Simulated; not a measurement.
**Cost against accuracy in the optics of KCl (Sylvite)**

Aim: to see which settings the spectrum of KCl (Sylvite) depends on, and what each costs.

Program: an electronic-structure code. Level of theory: DFT, PBE, plane-wave PAW, default files, scalar-relativistic, independent-particle optical response without local fields. Results are calculated unless marked as measured.

This is a report of a sequence of runs, with most program output left out.

**1. Set-up**

The structure is cubic, space group Fm-3m (No. 225). The conventional cell has a = 6.293 Å, b = 6.293 Å, c = 6.293 Å, α = 90.00°, β = 90.00°, γ = 90.00°. Nearest to K lie 6 Cl at 3.15 Å. Nearest to Cl lie 6 K at 3.15 Å. Farther neighbours and most contacts between anions are not listed.

**2. Spectrum**

With the density converged, the vertical transitions are summed over the zone.

The input, input.yaml:

```yaml
crystal:
  lattice:
    - [0.0, 3.14647, 3.14647]
    - [3.14647, 0.0, 3.14647]
    - [3.14647, 3.14647, 0.0]
  atoms:
    - { symbol: K, position: [0.0, 0.0, 0.0] }
    - { symbol: Cl, position: [0.5, 0.5, 0.5] }
kpoints:
  mp_grid: { grid: [6, 6, 6] }
scf:
  occupations: { method: fixed }
hamiltonian:
  xc: pbe
  pseudopotentials: { kind: paw }
output:
  optics:
    e_range: [0, 22]
    de: 0.05
    sigma: 0.1
    nscf_kmesh: { grid: [10, 10, 10] }
    bands: { spectra_wanted_up_to: 22 }
```

On the command line:

```
$ dft run input.yaml --threads 4 --pin off --max-ram 8192MiB --backend cpu --events-out ev --progress --plain --runs-dir out
```

Wall time 2.5 s (4 threads of AMD EPYC 9R45, shared host); peak memory 0.76 GiB.

Numbers from this step:

- electronic dielectric constant ε∞, mean over x, y and z (by symmetry where fewer were run): 2.568
- absorption onset, first axis (α over 10⁴ cm⁻¹, or the direct gap if that lies higher): 5.189 eV
- main peak of Im epsilon, first axis: 10.20 eV
- least direct gap on the mesh: 5.189 eV
- bands summed: 38
- spectra valid up to: 31.14 eV
- program's estimate of the k-sum error in Im epsilon: 0.05 %
- electrons in the f-sum: 12.22

Im ε, any direction against photon energy; read off at these points:

```csv
photon energy (eV),"Im ε, any direction"
5.00,3.6e-4
5.50,0.389
6.00,0.613
6.50,0.793
7.00,1.85
7.50,2.88
8.00,4.59
8.50,2.40
9.00,1.58
9.50,1.44
10.00,3.96
10.20,4.93
10.50,3.77
11.00,2.87
11.50,1.52
12.00,0.618
12.50,0.867
13.00,0.820
13.50,1.18
14.00,0.694
14.50,0.341
15.00,0.389
15.50,2.21
15.80,2.50
16.00,1.98
16.50,0.876
17.00,0.546
17.50,0.628
18.00,0.843
18.50,1.15
18.75,1.42
19.00,1.15
19.50,0.774
20.00,0.886
20.50,1.82
21.00,2.64
21.50,1.58
22.00,1.17
```

**3. Sum at the mesh points, 10×10×10**

Without k·p interpolation the sum runs over the mesh points alone, as most programs do it; it is cheaper and noisier.

input.yaml, as its differences from that of step 2:

```diff
@@ -21,2 +21,3 @@
     nscf_kmesh: { grid: [10, 10, 10] }
+    kdotp_interpolation: "off"
     bands: { spectra_wanted_up_to: 22 }
```

The job ended after 1.4 s (4 threads; peak memory 0.43 GiB; 4.5 s of CPU time).

This step gave:

- centre of weight of the strongest loss peak in the window: 11.91 eV
- spectra valid up to: 31.24 eV

The sum runs over mesh points 0.17 Å⁻¹ apart with no interpolation, so peaks are partly noise of the mesh and static values carry its error.

The Im ε has structure finer than the step of the table below, so its rows give means over 0.5 eV, whole bins alone (the curve runs from 0 to 22 eV). Peaks (eV: height): base run 8.00: 4.59, 10.20: 4.93, 13.45: 1.21, 15.80: 2.50, 18.75: 1.42, 20.95: 2.70; sum at the mesh points, 10×10×10 7.50: 4.15, 7.95: 6.30, 8.60: 3.18, 9.00: 2.26, 10.20: 5.71, 15.80: 2.89, 20.90: 2.87.

The runs together. Im ε against photon energy; means over each step:

```csv
photon energy (eV),base run,"sum at the mesh points, 10×10×10"
4.5,0,0
5.0,0.0227,0.0253
5.5,0.373,0.357
6.0,0.612,0.699
6.5,0.814,0.773
7.0,1.81,1.65
7.5,2.90,2.97
8.0,4.10,4.10
8.5,2.47,2.64
9.0,1.65,1.58
9.5,1.56,1.54
10.0,3.83,3.82
10.5,3.95,3.91
11.0,2.88,2.92
11.5,1.51,1.54
12.0,0.712,0.689
12.5,0.847,0.804
13.0,0.859,0.895
13.5,1.11,1.13
14.0,0.727,0.704
14.5,0.374,0.348
15.0,0.730,0.762
15.5,2.21,2.18
16.0,1.84,1.85
16.5,0.881,0.899
17.0,0.573,0.536
17.5,0.622,0.623
18.0,0.842,0.831
18.5,1.17,1.18
19.0,1.16,1.17
19.5,0.754,0.782
20.0,0.933,0.931
20.5,1.93,1.89
21.0,2.49,2.47
21.5,1.55,1.57
```

ε∞ stays at 2.57 and the least direct gap stays at 5.19 eV, in 55 % of the base run's time.

**4. Norm-conserving files**

Norm-conserving potentials need a higher cutoff and treat the core region otherwise than PAW, so they check the potentials.

This step: DFT, PBE, plane waves, norm-conserving files, scalar-relativistic, independent-particle optical response without local fields.

input.yaml, as its differences from that of step 3:

```diff
@@ -14,3 +14,3 @@
   xc: pbe
-  pseudopotentials: { kind: paw }
+  pseudopotentials: { kind: nc }
 output:
@@ -21,3 +21,2 @@
     nscf_kmesh: { grid: [10, 10, 10] }
-    kdotp_interpolation: "off"
     bands: { spectra_wanted_up_to: 22 }
```

Wall time 3.5 s (4 threads); peak memory 0.93 GiB.

Numbers from this step:

```
electronic dielectric constant ε∞, mean over x, y and z (by symmetry where fewer were run) : 2.578
absorption onset, first axis (α over 10⁴ cm⁻¹, or the direct gap if that lies higher)      : 5.190 eV
least direct gap on the mesh                                                               : 5.190 eV
spectra valid up to                                                                        : 31.14 eV
electrons in the f-sum                                                                     : 12.46
```

The runs together. The Im ε by photon energy; read off at these points:

```csv
photon energy (eV),base run,norm-conserving files
5.00,3.6e-4,3.5e-4
5.50,0.389,0.387
6.00,0.613,0.610
6.50,0.793,0.789
7.00,1.85,1.84
7.50,2.88,2.87
8.00,4.59,4.58
8.50,2.40,2.40
9.00,1.58,1.58
9.50,1.44,1.44
10.00,3.96,3.96
10.20,4.93,4.95
10.50,3.77,3.78
11.00,2.87,2.89
11.50,1.52,1.53
12.00,0.618,0.624
12.50,0.867,0.874
13.00,0.820,0.829
13.50,1.18,1.20
14.00,0.694,0.704
14.50,0.341,0.347
15.00,0.389,0.382
15.50,2.21,2.26
15.80,2.50,2.55
16.00,1.98,2.03
16.50,0.876,0.892
17.00,0.546,0.556
17.50,0.628,0.636
18.00,0.843,0.855
18.50,1.15,1.17
18.75,1.42,1.46
19.00,1.15,1.18
19.50,0.774,0.792
20.00,0.886,0.902
20.50,1.82,1.86
21.00,2.64,2.71
21.50,1.58,1.63
22.00,1.17,1.21
```

ε∞ goes from 2.57 to 2.58, the least direct gap stays at 5.19 eV, the onset stays at 5.19 eV and the main peak stays at 10.2 eV, at 1.4 times the base run's time.

**5. Cost and result**

Times are for 4 threads of AMD EPYC 9R45, shared host. The runs compared:

```csv
no.,run,"electronic dielectric constant ε∞, mean over x, y and z (by symmetry where fewer were run)",least direct gap on the mesh (eV),time,memory (GiB)
1,spectrum,2.568,5.189,2.5 s,0.76
2,"sum at the mesh points, 10×10×10 (k not converged)",2.568,5.189,1.4 s,0.43
3,norm-conserving files,2.578,5.190,3.5 s,0.93
```

**6. Outcome**

| Property | Result |
| --- | --- |
| electronic dielectric constant ε∞, mean over x, y and z (by symmetry where fewer were run) (independent particles) | 2.57 |
| absorption onset, first axis (α over 10⁴ cm⁻¹, or the direct gap if that lies higher) | 5.19 eV |
| main peak of Im epsilon, first axis | 10.2 eV |

**Reading.** ε∞ changes by under 1 % in “norm-conserving files” and “sum at the mesh points, 10×10×10”. Absorption passes 10⁴ cm⁻¹ from the direct gap on, 5.19 eV, in the ultraviolet, so the visible is passed. Excitons and phonon-assisted transitions are missing, and so are local fields; PBE gaps are as a rule too small, which pulls the onset down and ε∞ up. In the base run ε includes the program's bounded estimate of what the bands above those summed add.

[Logs are printed without paths, hosts, clocks, repeated set-up lines and the standing remarks that a program may print on its own settings, such as how far it seeks lower states.]

[Hosts, paths, dates, database ids (printed as entryN), source tags and the programs' standing remarks are cut or masked in the printed files.]
